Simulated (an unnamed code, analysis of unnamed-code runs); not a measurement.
# LiBr (Fm-3m):H_i (+1), local modes and isotope shifts

Which modes are local to H_i in LiBr (Fm-3m), and how do they shift with mass?

Main program and level: unnamed code; plane-wave PAW DFT, PBE; finite-displacement force constants among the atoms nearest to a defect, the others at rest.

## Step 1: Starting point

The cell holds 55 atoms: 27 Li, 27 Br and 1 H. Cell: a = 11.686 Å, b = 11.686 Å, c = 11.686 Å, α = 60.0°, β = 60.0°, γ = 60.0°. It derives from LiBr (space group Fm-3m). Nearest the centre at fractional (0.598, 0.402, 0.402): H55 at 1.36 Å, Br28 at 1.46 Å, Li45 at 1.48 Å, Br40 at 2.72 Å, Br44 at 2.99 Å, Br22 at 3.00 Å, Br26 at 3.06 Å, Li51 at 3.29 Å. The cell carries charge +1.

The cell's shortest repeat is 11.7 Å.

## Step 2: Vibrational modes, charge +1

Displacing only the atoms next to the defect is far cheaper than the whole cell and serves for modes that stay there; each atom costs up to six self-consistent solves.

The 5 atoms nearest to the defect's starting centre are displaced in turn, the others stay at rest.

The choice cuts a shell of neighbours at 3.00 Å, so modes on the outermost atoms depend on the cut, which can also split degenerate modes.

The input, phon.qp1/input.yaml:

```yaml
crystal:
  lattice:
    - [0.0, 8.26332067, 8.26332067]
    - [8.26332067, 0.0, 8.26332067]
    - [8.26332067, 8.26332067, 0.0]
  atoms:
    - { symbol: Li, position: [-0.00221056616, 0.0019398244, -0.00198040767] }
    - { symbol: Br, position: [0.15956095769, 0.16603628228, 0.16939005019] }
    - { symbol: Li, position: [0.01082555192, -0.01109868508, 0.31684781497] }
    - { symbol: Br, position: [0.15957645878, 0.16602336941, 0.50076319762] }
    - { symbol: Li, position: [0.01082050986, -0.01109585198, 0.67915743532] }
    - { symbol: Br, position: [0.16608112053, 0.1682334098, 0.83071411085] }
    - { symbol: Li, position: [0.00109011199, 0.33709092545, -0.00583482956] }
    - { symbol: Br, position: [0.16424052997, 0.50065419739, 0.16540417647] }
    - { symbol: Li, position: [0.00498837224, 0.34258031346, 0.32407949601] }
    - { symbol: Br, position: [0.17021074466, 0.50296208469, 0.49540370049] }
    - { symbol: Li, position: [0.00110948709, 0.33709266277, 0.66338409857] }
    - { symbol: Br, position: [0.17022006238, 0.50295274307, 0.82714527224] }
    - { symbol: Li, position: [-0.00381718495, 0.66563616177, -0.00090568627] }
    - { symbol: Br, position: [0.16538642353, 0.8343421881, 0.15941890958] }
    - { symbol: Li, position: [-0.00382391707, 0.66563129242, 0.33481607105] }
    - { symbol: Br, position: [0.16538728104, 0.83432074711, 0.49801383361] }
    - { symbol: Li, position: [-0.00076083395, 0.6687485075, 0.66386467745] }
    - { symbol: Br, position: [0.16541149163, 0.83431407563, 0.83655992546] }
    - { symbol: Li, position: [0.33409138385, 0.00357193786, -0.00312232274] }
    - { symbol: Br, position: [0.49705043074, 0.16651110732, 0.16609625347] }
    - { symbol: Li, position: [0.33100979006, 0.00044662202, 0.33213066132] }
    - { symbol: Br, position: [0.49801212825, 0.1677856131, 0.49516792948] }
    - { symbol: Li, position: [0.33409216374, 0.00355923461, 0.66118075706] }
    - { symbol: Br, position: [0.49801373564, 0.16775493143, 0.83481808136] }
    - { symbol: Li, position: [0.32910389658, 0.33201762873, 0.00196684538] }
    - { symbol: Br, position: [0.49574135482, 0.5040018025, 0.16106553064] }
    - { symbol: Li, position: [0.32909039948, 0.3320277137, 0.33264150469] }
    - { symbol: Br, position: [0.51821571408, 0.48144158021, 0.49801880789] }
    - { symbol: Li, position: [0.32479742697, 0.32697015516, 0.67199356682] }
    - { symbol: Br, position: [0.4957745633, 0.50397027018, 0.83489465365] }
    - { symbol: Li, position: [0.33291739151, 0.66680573043, -0.00202670805] }
    - { symbol: Br, position: [0.49678143605, 0.82948366554, 0.16886290188] }
    - { symbol: Li, position: [0.32027601036, 0.67946523271, 0.31704397308] }
    - { symbol: Br, position: [0.4967913311, 0.82947807505, 0.50059398863] }
    - { symbol: Li, position: [0.32032209983, 0.67942113776, 0.67894011422] }
    - { symbol: Br, position: [0.49908025102, 0.83549386646, 0.83056384334] }
    - { symbol: Li, position: [0.66264654816, -0.00137629783, 0.00185901824] }
    - { symbol: Br, position: [0.83478435006, 0.16494621879, 0.16105285358] }
    - { symbol: Li, position: [0.66264632916, -0.00136694866, 0.33261299317] }
    - { symbol: Br, position: [0.81004632759, 0.18964053035, 0.49808019754] }
    - { symbol: Li, position: [0.65718894235, -0.00529663581, 0.67192326389] }
    - { symbol: Br, position: [0.8348161877, 0.16491595036, 0.83500891788] }
    - { symbol: Li, position: [0.66531876652, 0.33443803522, -0.00199445829] }
    - { symbol: Br, position: [0.83191699999, 0.50171685714, 0.16127207132] }
    - { symbol: Li, position: [0.66534619819, 0.33431792884, 0.2951960242] }
    - { symbol: Br, position: [0.83194802295, 0.50170888822, 0.50085217566] }
    - { symbol: Li, position: [0.66546565582, 0.33423135033, 0.70089086799] }
    - { symbol: Br, position: [0.83322079725, 0.50268101372, 0.82992547513] }
    - { symbol: Li, position: [0.6676692481, 0.6706303657, -0.00596411186] }
    - { symbol: Br, position: [0.83151710666, 0.83364579055, 0.16529079291] }
    - { symbol: Li, position: [0.67280744003, 0.67492602166, 0.32399749748] }
    - { symbol: Br, position: [0.83370448979, 0.84015101555, 0.49526758673] }
    - { symbol: Li, position: [0.66767677364, 0.67062141622, 0.66337838344] }
    - { symbol: Br, position: [0.83372038317, 0.84012849032, 0.82663020088] }
    - { symbol: H, position: [0.66418446032, 0.33558706589, 0.49799689945] }
  host:
    repeats: [3, 3, 3]
    atoms:
      - { symbol: Li, position: [0.0, 0.0, 0.0] }
      - { symbol: Br, position: [0.5, 0.5, 0.5] }
total_charge: 1
basis:
  ecutwfc: 420
  xc_grid: 2
hamiltonian:
  xc: pbe
kpoints:
  mp_grid: { grid: [1, 1, 1] }
scf:
  occupations: { method: fermi_dirac, width: 0.01 }
  max_iter: 100
output: {}
checkpoint:
  read: "../qp1.relax_smeared.run"
  write: "../phon.qp1.run"
  compress: false
  write_wavefunctions: false
  write_every: 100000
phonons:
  supercell: [1, 1, 1]
  displaced_sites: [27, 39, 43, 44, 54]
```

Started as:

```
> dft run input.yaml --threads 4 --pin off --max-ram 7536MiB --backend cpu --events-out ev --progress --plain --runs-dir out
```

Numbers of over 12 decimals in the logs are rounded to 6 here.

Log:

```text
[... repeated set-up lines and file paths are left out, and long positions are rounded to six places ...]
Engine: dft, aarch64-unknown-linux-gnu
Pseudopotentials: kind: paw
Pseudopotential: Li, paw, valence charge 3, recommended cutoff 420 eV (normal), Li.paw
Pseudopotential: Br, paw, valence charge 7, recommended cutoff 420 eV (normal), Br.paw
Pseudopotential: H, paw, valence charge 1, recommended cutoff 420 eV (normal), H.paw
Functional definition: PBE
  parameter kappa = 0.804
  parameter beta = 0.066725
  exchange = pbe_x(kappa = kappa, mu = beta*pi^2/3)
  correlation = pbe_c(beta = beta)
Crystal: 55 atoms, lattice volume = 1128.480 Å³
Basis set: ecut = 420 eV, 22123 PW (Γ), exchange–correlation on 160×160×160 points (8 copies of the dense FFT grid, shifted against one another)
Bands: 190, of which v1, the nominal top of the filled ones, is band 135 counted from 1 (134 counted from 0)
Symmetry: 1 space group operations
k-points: 1
Non-local potential: Li, projectors of the file, l = 0: 3, l = 1: 2, l = 2: 1
Non-local potential: Br, projectors of the file, l = 0: 2, l = 1: 2, l = 2: 2
Non-local potential: H, projectors of the file, l = 0: 2, l = 1: 1
PAW form: soft (Blöchl's): semilocal exchange-correlation on the pseudo side does not see the compensation charge
PAW one-centre angular grid: Li, 110 points (default); XC on 64 Gauss nodes
PAW one-centre angular grid: Br, 110 points (default); XC on 64 Gauss nodes
PAW one-centre angular grid: H, 110 points (default); XC on 64 Gauss nodes
Initial density: read from a saved state, or passed on in memory by an earlier SCF of this step, an earlier step, the calling program or the single point that the run made first
Initial wavefunctions: those read from a saved state, or passed on in memory by an earlier step or the calling program
Functional: x = pbe(κ = 0.804, μ = 0.219515), c = pbe(β = 0.066725)
iter 1 solved again at ethr=2.44e-12 eV; its pass at ethr=3.10e-3 eV (dr2=6.59e-9 eV) is discarded
SCF iter   1: F=—  HF=-80772.489843 eV  |F-HF|=—  |Δ(HF+E_count)|=         —  Δρ=7.02e-7  dr2=6.36e-9  ethr=2.44e-12  ⟨swp⟩=4.0  Hψ=666  notcnv=0
preconditioner: auto → Resta (q_TF=auto, 2.150 Å⁻¹)  ε∞=2.9  [insulator: Δε(μ)=4.510 eV  Ē_g=11.680 eV  σ=0.010 eV  W_gap=1.00  n_scr=168 (ndim 8)  ℏωp=16.2 eV  f_vac=0.000  D(μ)=0.00/eV (n_scr^D=0)  ε∞_Penn≈2.9]
SCF iter   2: F=—  HF=-80772.489843 eV  |F-HF|=—  |Δ(HF+E_count)|=   2.74e-9  Δρ=3.94e-7  dr2=1.75e-9  ethr=2.35e-12  ⟨swp⟩=2.0  Hψ=232  notcnv=0
SCF iter   3: F=—  HF=-80772.489843 eV  |F-HF|=—  |Δ(HF+E_count)|=   2.36e-9  Δρ=1.11e-7  dr2=1.91e-10  ethr=1.00e-12  ⟨swp⟩=2.0  Hψ=270  notcnv=0
SCF iter   4: F=-80772.489843 eV  HF=-80772.489843 eV  |F-HF|=2.91e-11  |Δ(HF+E_count)|=  2.18e-10  Δρ=1.77e-8  dr2=4.23e-12  ethr=1.00e-12  ⟨swp⟩=5.0  Hψ=573  notcnv=0
SCF 1 converged in 4 iterations: F = -80772.489843 eV  dr2 = 4.23e-12
[...]
SCF 2 converged in 7 iterations: F = -80772.489819 eV  dr2 = 7.95e-13
[...]
SCF 3 converged in 8 iterations: F = -80772.489840 eV  dr2 = 9.54e-13
[...]
SCF 4 converged in 7 iterations: F = -80772.489840 eV  dr2 = 5.51e-13
[...]
SCF 5 converged in 8 iterations: F = -80772.489818 eV  dr2 = 1.02e-12
[...]
SCF 6 converged in 7 iterations: F = -80772.489840 eV  dr2 = 9.49e-13
[...]
SCF 7 converged in 8 iterations: F = -80772.489836 eV  dr2 = 1.09e-12
[...]
SCF 8 converged in 7 iterations: F = -80772.489835 eV  dr2 = 1.47e-12
[...]
SCF 9 converged in 8 iterations: F = -80772.489834 eV  dr2 = 9.86e-13
[...]
SCF 10 converged in 7 iterations: F = -80772.489834 eV  dr2 = 1.69e-12
[...]
SCF 11 converged in 8 iterations: F = -80772.489835 eV  dr2 = 1.12e-12
[...]
SCF 12 converged in 7 iterations: F = -80772.489836 eV  dr2 = 1.48e-12
[...]
SCF 13 converged in 8 iterations: F = -80772.489842 eV  dr2 = 2.85e-12
[...]
SCF 14 converged in 7 iterations: F = -80772.489839 eV  dr2 = 7.17e-13
[...]
SCF 27 converged in 9 iterations: F = -80772.489837 eV  dr2 = 3.15e-14
[...]
SCF 28 converged in 6 iterations: F = -80772.489837 eV  dr2 = 5.31e-12
[...]
SCF 29 converged in 9 iterations: F = -80772.489836 eV  dr2 = 6.39e-14
[...]
eigensolver tolerance schedule calibrated: the retry pair's looser diagonalisation under-reported the residual by θ = 0.72 (0.10/decade); [...]
[...]
SCF 30 converged in 7 iterations: F = -80772.489838 eV  dr2 = 4.01e-13
[...]
SCF 31 converged in 9 iterations: F = -80772.489835 eV  dr2 = 1.46e-14
SCF converged after 4 iterations
Free energy (F): -80772.489843 eV
Harris-Foulkes:  -80772.489843 eV  (|F-HF|=2.91e-11)
Internal energy: -80772.489843 eV  (E = F + TS)
E sigma→0 (E₀):  -80772.489843 eV
Fermi energy:    4.324555 eV
--- Per-component energies (eV) ---
  E_band       = -2761.458965
  E_kinetic    = 4216.689706
  E_local      = -8505.099500  (includes V_loc(G=0)·N_el)
  E_nonlocal   = 1002.215736
  E_hartree    = 2191.049636
  E_xc         = -7455.282491
  E_vxc        = -3200.384627  (∫ρ·V_xc dr)
  E_paw        = -61225.464001  (= ΣΔE_a)
  E_vpaw       = -656.978929  (= ΣTr[D̂ρ^β])
  E_aug_tail   = -0.000684  (compensation charges beyond the density's cutoff)
  E_ewald      = -10996.598245
  E_smearing   = -0.000000  (= −TS)
  E_closure    = 0.000000  (closes the sum)
  E_deformation_potential = 10.549245  (in the stress; not in F)
  Σ components = -80772.489843   (vs F -80772.489843, Δ=0.00e0)
--- Forces (eV/Å), atoms counted from 1 ---
  atom   1  Li     0.00009479    -0.00015321     0.00005769
  atom   2  Br    -0.00048108     0.00018112     0.00090326
  [... 19 atoms left out ...]
  atom  22  Br     0.00010053     0.00007067    -0.00065163
  [... 3 atoms left out ...]
  atom  26  Br    -0.00032646    -0.00115427    -0.00026995
  [... 1 atom left out ...]
  atom  28  Br    -0.00423810     0.00445602     0.00088876
  atom  29  Li    -0.00037730     0.00031764    -0.00070142
  [... 3 atoms left out ...]
  atom  33  Li    -0.00004541    -0.00176601    -0.00010144
  [... 6 atoms left out ...]
  atom  40  Br     0.00271379    -0.00315849     0.00077411
  [... 3 atoms left out ...]
  atom  44  Br    -0.00005631     0.00019100     0.00063321
  atom  45  Li     0.00061254    -0.00046595     0.00013386
  [... 5 atoms left out ...]
  atom  51  Li    -0.00029573     0.00025152     0.00036662
  [... 3 atoms left out ...]
  atom  55  H      0.00031405    -0.00010196    -0.00117607
  max |Σ_I F_I| component: 4.18e-6 eV/Å
--- Band table (eV) ---
  k-point 0: bands = ["-42.4489", "-42.4487", "-42.4201", "-42.4199", [... 182 left out ...] "11.1730", "11.2360", "11.2425", "11.2433"]
--- Phonons: 30 displaced members + reference (amplitude 0.0025 Å, Σ member SCF iterations 227) ---
  symmetry images taken by strict's conditions (phonons.symmetry_images: auto; settled by no image being taken that strict refuses)
  force constants formed among 5 of 55 sites (Br 27, Br 39, Br 43, Li 44, H 54); the other 50 at rest. The modes move the named sites alone.
  the frequencies, the zero-point energy and the sums are of the block with the acoustic sum rule laid on its rows. Row sums over every site: 9.2e-5 eV/Å² at the most
  transpose residual: 1.2e-4 eV/Å²
  largest component of a force at the reference: 4.5e-3 eV/Å on a named site, 1.8e-3 eV/Å on a site at rest
  frequencies among the named sites at Γ of the cell (cm⁻¹): 40.49 60.44 61.78 64.97 71.69 84.69 86.79 92.01 143.50 205.03 263.22 267.45 644.86 768.01 975.61
  unstable modes among the named sites: 0
  frequencies as built, with no sum rule (cm⁻¹): 40.49 60.44 61.78 64.97 71.69 84.69 86.79 92.01 143.48 205.03 263.22 267.45 644.86 768.01 975.60
  zero-point energy: 0.237463 eV/cell   skipped modes (ω ≤ 0): 0
  not written: the harmonic force-constant file, the file of eigenvectors (these modes' are written with the force constants), the density of states and the dispersion, which are of every site
```

Run time: 4.2 min. Hardware: 4 threads of Arm Neoverse N1, shared host; peak memory 1.1 GiB.

The column dr2 measures how far the density is from self-consistency, as an energy; F and HF (Harris–Foulkes) agree once it is small.

Frequencies (cm⁻¹): 40, 60, 62, 65, 72, 85, 87, 92, 144, 205, 263, 267, 645, 768, 976.

The highest modes, neighbours within 0.3 cm⁻¹ together, with the atoms that hold the largest share of the mass-weighted motion:

| mode (cm⁻¹) | modes | mostly on | share |
| --- | --- | --- | --- |
| 976 | 1 | H55 | 0.98 |
| 768 | 1 | H55 | 0.99 |
| 645 | 1 | H55 | 0.99 |
| 267 | 1 | Li45 | 0.99 |
| 263 | 1 | Li45 | 0.99 |
| 205 | 1 | 2 Br atoms | 1.00 |
| 144 | 1 | Li45 | 1.00 |
| 92 | 1 | 3 Br atoms | 1.00 |
| 87 | 1 | Br44 | 0.87 |
| 85 | 1 | Br44 | 0.96 |
| 72 | 1 | 3 Br atoms | 1.00 |
| 65 | 1 | 2 Br atoms | 0.98 |

Displacements in the mode at 976 cm⁻¹, the longest set to 1:

| atom | x | y | z |
| --- | --- | --- | --- |
| H55 | 0.71 | -0.71 | 0.00 |
| Li45 | 0.02 | -0.03 | 0.00 |

The same force constants with one atom's mass changed (harmonic; one of equivalent atoms and modes; a selection: the three modes with most weight on each atom were tried, and rows pass where the shift fits the atom's share). 0.113 u is the muon, whose zero-point motion makes the harmonic value poor.

| atom | mass (u) | new mass (u) | mode (cm⁻¹) | with the new mass (cm⁻¹) | old over new |
| --- | --- | --- | --- | --- | --- |
| H55 | 1.008 | 0.113 | 976 | 2888 | 0.338 |
| H55 | 1.008 | 0.113 | 768 | 2281 | 0.337 |
| H55 | 1.008 | 0.113 | 645 | 1917 | 0.336 |
| H55 | 1.008 | 2.014 | 976 | 696 | 1.402 |
| H55 | 1.008 | 2.014 | 768 | 546 | 1.406 |
| H55 | 1.008 | 2.014 | 645 | 458 | 1.409 |
| H55 | 1.008 | 3.016 | 976 | 574 | 1.700 |
| H55 | 1.008 | 3.016 | 768 | 449 | 1.709 |
| H55 | 1.008 | 3.016 | 645 | 375 | 1.718 |
| Li45 | 6.940 | 6.015 | 267 | 287 | 0.931 |
| Li45 | 6.940 | 6.015 | 263 | 282 | 0.932 |
| Li45 | 6.940 | 6.015 | 144 | 154 | 0.931 |

## Step 3: What came out

| Item | Value |
| --- | --- |
| atoms displaced | 5 |
| highest modes | 976, 768, 645, 267 cm⁻¹ |
| highest mode lies on | H55, share 0.98 |

In words: The highest mode among the displaced atoms lies at 976 cm⁻¹, with a share of 0.98 on H55. More than 3 % above the host's highest zone-centre mode (321 cm⁻¹, from a linear-response run of the host's unit cell, which may be at another functional or a lower cutoff, so it is good to some per cent) lie 976 cm⁻¹ (H55), 768 cm⁻¹ (H55), 645 cm⁻¹ (H55). A mode above the host's spectrum can't spread into the crystal, and holding atoms can only lower the highest mode, so that one is local unless the host has higher modes off the zone centre. In the relaxed cell the nearest neighbours of H55 are Br40 at 1.71 Å, Br28 at 1.71 Å and Li45 at 2.37 Å. Deuterium moves the 976 cm⁻¹ mode to 696 cm⁻¹, a ratio of 1.402 against √2 = 1.414 for a hydrogen on a fixed wall. Limits: harmonic modes at zero temperature, the far atoms held, one cell of 55 atoms sampled at the zone centre, and PBE's own bond lengths, which move frequencies by a few per cent.

[Logs are printed without paths, hosts, clocks, repeated set-up lines and the standing remarks that a program may print on its own settings, such as how far it seeks lower states.]

[Hosts, paths, dates, database ids (printed as entryN), source tags and the programs' standing remarks are cut or masked in the printed files.]

[For some hosts the program warned that the k-mesh of the response run may be too coarse for force constants and the static dielectric constant; such warnings are not shown here.]
